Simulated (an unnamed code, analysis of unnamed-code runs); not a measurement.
# Charge state +2 of V_O (F centre) in SiO2 (P3_121), part 2 of 2

One charge state (+2) of a vacancy in SiO2 (P3_121), run in a cell of 72 host atoms with 1 O taken out.

unnamed code; plane-wave PAW DFT, LDA; relaxation and single points of a defect supercell at fixed charge in a uniform background.

So far. Step 2 (Relaxing the atoms, LDA): Among the atoms that came to bonding distance: Si27–O33 1.80 Å (from 3.52).

## 3. Single point on the relaxed structure

Level of this step: plane-wave PAW DFT, LDA; single point of a charged defect supercell on the structure relaxed with LDA (unnamed code).

This run also reports how far each state near the gap is spread.

qp2.point/input.yaml reads:

```yaml
crystal:
  checkpoint: "../qp2.relax_smeared.run"
  host: checkpoint
total_charge: 2
basis:
  ecutwfc: 420
  xc_grid: 2
hamiltonian:
  xc: lda
kpoints:
  mp_grid: { grid: [1, 1, 1] }
scf:
  occupations: { method: fermi_dirac, width: 0.01 }
  max_iter: 100
output:
  forces: true
  eigenvalues: true
  charged_corrections:
    epsilon: [2.48, 2.48, 2.52]
    static_epsilon: [4.62, 4.62, 4.84]
    defect_position: [0.294377, 0.432302, 0.556176]
  eigenstates: { localisation: true }
  populations: true
  band_densities: [{ bands: [v1, v1] }, { bands: [c1, c1] }]
  write_density: true
  write_potential: true
  volumetric_format: npy
checkpoint:
  write: "../qp2.point.run"
  compress: false
  write_wavefunctions: false
  write_every: 100000
```

The run is started by

```bash
$ dft run input.yaml --threads 8 --pin off --max-ram 14131MiB --backend cpu --events-out ev --progress --plain --runs-dir out
```

Numbers of over 12 decimals in the logs are rounded to 6 here.

The program printed:

```text
[...]
crystal.checkpoint: the structure is that of <dir>, a `relax` run, at its step 15: its result, under lda at a charge of 2 e; 71 atoms read, 0 with a starting moment; no density is read with it (checkpoint.read); crystal.structure_sha256 for this input is
[...]
Crystal: 71 atoms, lattice volume = 881.028 Å³
Basis set: ecut = 420 eV, 17231 PW (Γ), exchange–correlation on 144×144×144 points (8 copies of the dense FFT grid, shifted against one another)
Bands: 259, of which v1, the nominal top of the filled ones, is band 188 counted from 1 (187 counted from 0)
Symmetry: 1 space group operations
[...]
k-points: 1
[...]
SCF iter   1: F=—  HF=-40796.285781 eV  |F-HF|=—  |Δ(HF+E_count)|=         —  Δρ=5.15e-3  dr2=2.26e-1  ethr=1.77e-3  ⟨swp⟩=7.0  Hψ=1277  notcnv=0  defer=48
[...]
SCF iter   9: F=-40796.204654 eV  HF=-40796.204654 eV  |F-HF|=7.65e-9  |Δ(HF+E_count)|=   2.46e-8  Δρ=2.52e-6  dr2=6.40e-8  ethr=2.66e-11  ⟨swp⟩=17.0  Hψ=2457  notcnv=0
SCF 1 converged in 9 iterations: F = -40796.204654 eV  dr2 = 6.40e-8
[...]
SCF converged after 9 iterations
Free energy (F): -40796.204654 eV
[...]
Internal energy: -40796.204654 eV  (E = F + TS)
E sigma→0 (E₀):  -40796.204654 eV
Fermi energy:    4.811649 eV
[...]
--- Forces (eV/Å), atoms counted from 1 ---
  atom   1  Si    -0.00010160    -0.00073930    -0.00212811
  atom   2  Si    -0.00151816    -0.00024363     0.00091297
  [... 3 atoms left out ...]
  atom   6  O     -0.00542284    -0.00307002     0.00160558
  atom   7  O      0.00232368    -0.00103944     0.00119553
  [... 4 atoms left out ...]
  atom  12  Si     0.00268123     0.00114634     0.00189178
  atom  13  O      0.00101665     0.00130301    -0.00438731
  [... 3 atoms left out ...]
  atom  17  O      0.00119100     0.00227341    -0.00027697
  [... 4 atoms left out ...]
  atom  22  O      0.00009128    -0.00038891    -0.00062321
  [... 4 atoms left out ...]
  atom  27  Si     0.00024729    -0.00202082     0.00106188
  [... 2 atoms left out ...]
  atom  30  O     -0.00002754     0.00001314    -0.00083330
  atom  31  O     -0.00079019     0.00069711    -0.00037513
  [... 9 atoms left out ...]
  atom  41  O      0.00185450    -0.00052307    -0.00070178
  [... 30 atoms left out ...]
  max |Σ_I F_I| component: 7.60e-5 eV/Å
[...]
F Makov-Payne    = n/a  (the rows are of the electrons' constant alone; dft place-levels tells what screens the charge)
[...]
--- Band table (eV) ---
[...]
--- Löwdin populations: 71 sites ---
  site symbol       q [e]
     0     Si      2.2410
     1     Si      2.2209
  [... 3 atoms left out ...]
     5      O      6.7122
     6      O      6.7131
  [... 4 atoms left out ...]
    11     Si      2.1788
    12      O      6.6964
  [... 3 atoms left out ...]
    16      O      6.7387
  [... 4 atoms left out ...]
    21      O      6.7599
  [... 4 atoms left out ...]
    26     Si      2.2475
  [... 2 atoms left out ...]
    29      O      6.7500
    30      O      6.7392
  [... 9 atoms left out ...]
    40      O      6.7515
  [... 30 atoms left out ...]
  spilling = 0.013822 (of n_electrons = 376.000000)
--- Band densities, each state counted as filled ---
  window                                       electrons  max residual (eV)  cut levels
  bands: [v1, v1]                               2.000000            7.2e-10           0
  bands: [c1, c1]                               2.000000             1.5e-4           0
```

It took 4.8 s on 8 threads of Arm Neoverse V2, shared host; peak memory 0.94 GiB.

States next to the filling edge at the first k-point, on the run's own zero (eigenstates.tsv). The participation number counts the atoms that a state is spread over, of 71; bands count from 0.

| spin | band | energy (eV) | occupation | participation | largest share on | share |
| --- | --- | --- | --- | --- | --- | --- |
| both | 182 | 2.261 | 2.00 | 24.9 | O66 | 0.07 |
| both | 183 | 2.322 | 2.00 | 17.7 | O16 | 0.12 |
| both | 184 | 2.393 | 2.00 | 20.7 | O60 | 0.09 |
| both | 185 | 2.413 | 2.00 | 19.9 | O71 | 0.13 |
| both | 186 | 2.418 | 2.00 | 22.4 | O22 | 0.10 |
| both | 187 | 2.468 | 2.00 | 14.5 | O44 | 0.15 |
| both | 188 | 7.155 | 0.00 | 7.1 | Si12 | 0.33 |
| both | 189 | 7.996 | 0.00 | 4.9 | Si12 | 0.42 |
| both | 190 | 8.522 | 0.00 | 20.7 | Si12 | 0.17 |
| both | 191 | 9.716 | 0.00 | 33.4 | O33 | 0.09 |
| both | 192 | 10.150 | 0.00 | 50.5 | O21 | 0.04 |

Under LDA at the zone centre alone, the highest filled state is spread over 14 of 71 atoms, and the lowest empty one, 4.69 eV above it, is spread over 7 of 71 atoms.

Löwdin populations of the atoms near the centre, and their excess over far atoms of the same element, which can also hold differences between inequivalent host sites (the log counts sites from 0):

| atom | distance from the centre (Å) | electrons | excess |
| --- | --- | --- | --- |
| Si12 | 2.29 | 2.179 | -0.061 |
| O13 | 2.52 | 6.696 | -0.057 |
| O7 | 2.74 | 6.713 | -0.040 |
| O6 | 2.82 | 6.712 | -0.041 |
| O31 | 2.84 | 6.739 | -0.014 |
| O17 | 2.93 | 6.739 | -0.014 |
| Si27 | 2.94 | 2.248 | 0.008 |
| O30 | 2.99 | 6.750 | -0.003 |

Smooth density of the highest filled band in the bc plane at fractional x = 0.294, through the centre, with atoms of Si and O within 0.45 Å of it.

Ten steps, logarithmic in the rise over the least value, from '0' (0.00 × 1e-2 Å⁻³) to '9' (2.17 × 1e-2 Å⁻³), each cell a mean:
```
310000000023320000000001455
100000000000000000000000122
000000111000000000000000000
011000122100001331000000000
344200011100001442000000000
465310000000000110000000000
344200000000000100000000000
011100000000000000000000000
000000000000000000000000000
000000000000000000000000000
100000000000000000000000121
000000000000000000000000110
000000000000000000012100000
000000000000000000011011000
110000000000012210000111000
332000000000135541000110002
653100000000037752000000025
652000000000012320000000025
210000000000012100000000011
122100000011101100000000000
122221000245310000000000000
012444211357510001000001212
301344211138851000000012587
410011000147752000000001798
```
Columns run along b (9.7 Å), rows up along c (10.7 Å). Atoms in or near the plane, at fractional coordinates: Si at (0.27, 0.00), O at (0.43, 0.06), Si at (0.19, 0.48), Si at (0.76, 0.00), O at (0.57, 0.29), O at (0.91, 0.04), Si at (0.78, 0.50), O at (0.95, 0.54).

Smooth density of the lowest empty band in the bc plane at fractional x = 0.294, through the centre, with atoms of Si and O within 0.45 Å of it.

Ten steps, logarithmic in the rise over the least value, from '0' (0.00 Å⁻³) to '9' (0.16 Å⁻³), each cell a mean:
```
000000000000000001110010000
000000000000000001111111000
000000000000000000000011000
000000000000000000000000000
000111110000000100010011100
010222211110000110011111110
001333322111100000000112221
102333322222111110000022333
101012123332221110000133432
301134134543322110000244432
724543467654322110001344458
647885688764332111001133168
268995578764322111000011023
468996355554321110000000001
457876333333210000000000012
134554322221100000000000000
331333211110012200000000001
442112111110001000000000001
110011100000000000000000000
100000000000000110000000111
111000000000000000000000001
010000000002100000000000000
000000000012200000000000220
000000000000000000000000110
```
Columns run along b (9.7 Å), rows up along c (10.7 Å). Atoms in or near the plane, at fractional coordinates: Si at (0.27, 0.00), O at (0.43, 0.06), Si at (0.19, 0.48), Si at (0.76, 0.00), O at (0.57, 0.29), O at (0.91, 0.04), Si at (0.78, 0.50), O at (0.95, 0.54).

Electrostatic potential energy in the bc plane at fractional x = 0.294, through the centre, with atoms of Si and O within 0.45 Å of it. With pseudopotentials it is smooth inside the atoms' cores, unlike the true potential.

Values in eV, 13 rows by 16 columns, each cell a mean:
```
 10  10   6 -12 -33 -19   4   9  10   9   4 -17 -33 -16   2   7
 10  10   9   7   5   7   9  10   9   7   6   4   3   6   9  10
  1   5   8  10  10  10  10  10  -1 -15  -4   3   7   9   9   7
-25 -15   4   9  10  10  10  10   5  -5  -6   2   7   9   7  -3
-31 -21   0   3   9  10  10  10   9   7   6   5   6   7   6  -7
-12   2   0  -6   0   6   9  10  10  10   8   1 -15 -13 -13 -36
  1   4 -16 -42 -26   1   8   9  10  10   7  -8 -41 -38 -10 -15
  9   6  -4 -17  -7   5   9  10  10  10   8   4  -5  -4   5   9
  6   7   7   7   8   9  10   9  -3   1   9   9   9   9  10   9
-19   1   8   9  10  10   9   3 -20  -9   8  10  10  10   9   1
-23  -7   6   9  10   9   6 -12 -34 -14   5   9   9   9   7  -5
-14  -3   3   3   1   2 -18 -23 -14  -3   2   2   1   4  -3 -10
  5   8   5 -17 -40 -28 -24 -18   6   8   3 -22 -40 -23 -30 -27
```
Columns run along b (9.7 Å; values clipped at the 3rd and 97th percentile), rows up along c (10.7 Å). Atoms in or near the plane, at fractional coordinates: Si at (0.27, 0.00), O at (0.43, 0.06), Si at (0.19, 0.48), Si at (0.76, 0.00), O at (0.57, 0.29), O at (0.91, 0.04), Si at (0.78, 0.50), O at (0.95, 0.54).

## 4. One more run at this charge

The same structure is run with another model, to see what that does to the forces and levels; the change is named below.

qp2.try0/input.yaml reads:

```yaml
crystal:
  lattice:
    - [9.7357571, 0.0, 0.0]
    - [-4.86787855, 8.43141297, 0.0]
    - [0.0, 0.0, 10.73296156]
  atoms:
    - { symbol: Si, position: [0.2199054, -0.01191308, 0.1550828] }
    - { symbol: Si, position: [-0.01208472, 0.22615426, 0.32820988] }
[... 3 atom lines left out ...]
    - { symbol: O, position: [0.42157445, 0.26663204, 0.43082581] }
    - { symbol: O, position: [0.12260448, 0.19220634, 0.39006799] }
[... 4 atom lines left out ...]
    - { symbol: Si, position: [0.24781068, 0.19327161, 0.47879896] }
    - { symbol: O, position: [0.20883179, 0.15152825, 0.62082717] }
[... 3 atom lines left out ...]
    - { symbol: O, position: [0.06390781, 0.39824555, 0.74732232] }
[... 4 atom lines left out ...]
    - { symbol: O, position: [0.34707679, 0.56628511, 0.28755158] }
    - { symbol: O, position: [0.42284996, 0.79984227, 0.44831846] }
[... 3 atom lines left out ...]
    - { symbol: Si, position: [0.19403834, 0.58048761, 0.74715527] }
[... 2 atom lines left out ...]
    - { symbol: O, position: [0.19715078, 0.66954111, 0.62263647] }
    - { symbol: O, position: [0.36092813, 0.5992598, 0.78540827] }
[... 9 atom lines left out ...]
    - { symbol: O, position: [0.93168221, 0.29841902, 0.43786364] }
[... 18 atom lines left out ...]
    - { symbol: O, position: [0.623481, 0.70235089, 0.39898052] }
[... 10 atom lines left out ...]
    - { symbol: O, position: [0.79740406, 0.94148596, 0.55293765] }
  host:
    repeats: [2, 2, 2]
    atoms:
      - { symbol: Si, position: [0.46491166, 0.0, 0.33333333] }
      - { symbol: Si, position: [0.0, 0.46491166, 0.66666667] }
      # ... 7 more atoms of the perfect host
total_charge: 2
basis:
  ecutwfc: 420
  xc_grid: 2
hamiltonian:
  xc: revpbe
kpoints:
  mp_grid: { grid: [1, 1, 1] }
scf:
  occupations: { method: fermi_dirac, width: 0.01 }
  max_iter: 100
output:
  forces: true
  eigenvalues: true
  charged_corrections:
    epsilon: [2.48, 2.48, 2.52]
    static_epsilon: [4.62, 4.62, 4.84]
    defect_position: [0.294377, 0.432302, 0.556176]
accuracy: low
```

The program printed:

```text
[...]
Crystal: 71 atoms, lattice volume = 881.028 Å³
Basis set: ecut = 420 eV, 17231 PW (Γ), exchange–correlation on 144×144×144 points (8 copies of the dense FFT grid, shifted against one another)
Bands: 259, of which v1, the nominal top of the filled ones, is band 188 counted from 1 (187 counted from 0)
Symmetry: 1 space group operations
[...]
k-points: 1
[...]
SCF iter   1: F=—  HF=-42128.500249 eV  |F-HF|=—  |Δ(HF+E_count)|=         —  Δρ=1.25e-2  dr2=1.26e0  ethr=1.77e-3  ⟨swp⟩=6.0  Hψ=1159  notcnv=0  defer=41
[...]
SCF iter   3: F=—  HF=-42128.187391 eV  |F-HF|=—  |Δ(HF+E_count)|=   5.46e-3  Δρ=1.47e-3  dr2=2.47e-2  ethr=1.62e-5  ⟨swp⟩=3.0  Hψ=340  notcnv=0  defer=26
automatic band count: iteration 3 solves 218 bands in place of 259: the levels show a gap, and the empty bands left out lie too high to hold charge; the band table lists the bands solved (type scf.n_extra_bands for more)
SCF iter   4: F=—  HF=-42128.192177 eV  |F-HF|=—  |Δ(HF+E_count)|=   4.79e-3  Δρ=3.06e-4  dr2=9.41e-4  ethr=6.56e-6  ⟨swp⟩=3.0  Hψ=339  notcnv=0  defer=26
[...]
SCF iter   9: F=-42128.193325 eV  HF=-42128.193325 eV  |F-HF|=1.15e-8  |Δ(HF+E_count)|=   1.11e-7  Δρ=1.35e-6  dr2=1.63e-8  ethr=2.66e-11  ⟨swp⟩=13.0  Hψ=1160  notcnv=0
SCF 1 converged in 9 iterations: F = -42128.193325 eV  dr2 = 1.63e-8
[...]
SCF converged after 9 iterations
Free energy (F): -42128.193325 eV
[...]
Internal energy: -42128.193325 eV  (E = F + TS)
E sigma→0 (E₀):  -42128.193325 eV
Fermi energy:    5.417921 eV
[...]
--- Forces (eV/Å), atoms counted from 1 ---
  atom   1  Si     0.04774190     0.01055314     0.01378834
  atom   2  Si    -0.01756717     0.03920508    -0.00875595
  [... 3 atoms left out ...]
  atom   6  O      0.13395395     0.54441962     0.25007379
  atom   7  O      0.06253952    -0.10481683    -0.12519924
  [... 4 atoms left out ...]
  atom  12  Si    -0.02069674     0.02243177     0.02011281
  atom  13  O     -0.48819027     0.37566070     0.39350386
  [... 3 atoms left out ...]
  atom  17  O     -0.20820876    -0.16624732    -0.45062479
  [... 4 atoms left out ...]
  atom  22  O      0.11482785    -0.35653703     0.33426472
  [... 4 atoms left out ...]
  atom  27  Si    -0.01383323     0.04372172     0.03148213
  [... 2 atoms left out ...]
  atom  30  O     -0.12039465    -0.15085810    -0.11827149
  atom  31  O      0.42936745    -0.51855885    -0.16449299
  [... 9 atoms left out ...]
  atom  41  O      0.26497701     0.42626005     0.26913556
  [... 30 atoms left out ...]
  max |Σ_I F_I| component: 1.33e-5 eV/Å
[...]
--- Band table (eV) ---
[...]
```

Wall time 4.8 s (8 threads); peak memory 0.98 GiB.

The run converged with other settings, drawn as a test and not checked for convergence; the results below rest on the first set.

What was changed: hamiltonian.xc = "revpbe" (was "lda") and accuracy = "low".

From the caveats of place-levels on the LDA run of this state at the zone centre alone, each cut to its opening words:

- charge +2: it parts from the run at its places by a charge that spreads by about 2.6 Å along one vector (1.5 Å or more is wide), by its potential at epsilon [2.48, 2.48, [...]
- charge +2: its only k-point is the zone centre, where a defect's energies can be off by tenths of an eV or more
- charge +2: its alignment with the host at atomic sites is doubtful: a part of the defect, Si at [0.1940, 0.5805, 0.7472], stands 2.94 Å off the defect's place or the [...]
- charge +2: its alignment with the host at atomic sites is doubtful: the mean over the far sites moves by +0.1052 eV from their farther parts to their nearer, more than [...]
- charge +2: the far atoms show a dipole or second moment of the defect's charge, for which the correction takes or leaves out 0.748 eV: further moments aren't read, and [...]

## 5. Outcome

```yaml
charge: +2
total_moment: none, the run has no spin polarisation
energy_gained_in_the_first_finished_relaxation_of_this_state_as_set_up: 6.72 eV, from the randomly displaced start
largest_displacement_from_the_ideal_sites: 1.34 Å
atoms_nearest_to_the_centre: Si 2.29, O 2.52, O 2.74, O 2.82, O 2.84, O 2.93, Si 2.94, O 2.99 Å
highest_filled_state_at_the_first_k_point: spread over 14 of 71 atoms
lowest_empty_state_at_the_first_k_point: 4.69 eV above it, spread over 7 of 71 atoms
```

At charge +2 the cell relaxes by 6.72 eV from its start (a figure that depends in part on that start) in its first finished relaxation; after the last one (LDA) atoms stand up to 1.34 Å from the ideal sites; at the first k-point the highest filled state is spread over 14 of 71 atoms and the lowest empty one lies 4.69 eV above it. place-levels (LDA) holds charge +2 at 0 μB, and puts (+2/+1) at 2.73 eV (no change of the lowest state) above the valence top, with a gap of 5.82 eV. The energy fell by 6.717 eV from the randomly displaced start; against the sites as typed, Si27 ends farthest off, by 1.34 Å, once the mean shift is taken out. Atoms in the farther half of the cell moved by 0.11 Å (median): the host may distort by itself, the coarse k-points may move its atoms, or the cell is too small for the defect's strain, so these moves and energies may not be those of an isolated defect. Against a neutral run at the same places, place-levels reads the difference in charge as wide (2.64 Å where it is widest against the cell, wide from 1.46 Å); the carrier so read can be that of either run. Limits: sampling at the zone centre alone can move energies of charged and open-shell states by tenths of an eV or more in cells of this size; LDA makes the gap too small and tends to spread out bound carriers.

[Logs are printed without paths, hosts, clocks, repeated set-up lines and the standing remarks that a program may print on its own settings, such as how far it seeks lower states.]

[Hosts, paths, dates, database ids (printed as entryN), source tags and the programs' standing remarks are cut or masked in the printed files.]

[A defect's name tells the site on which it was built; relaxed atoms can leave that site.]

[For some hosts the program warned that the k-mesh of the response run may be too coarse for force constants and the static dielectric constant; such warnings are not shown here.]
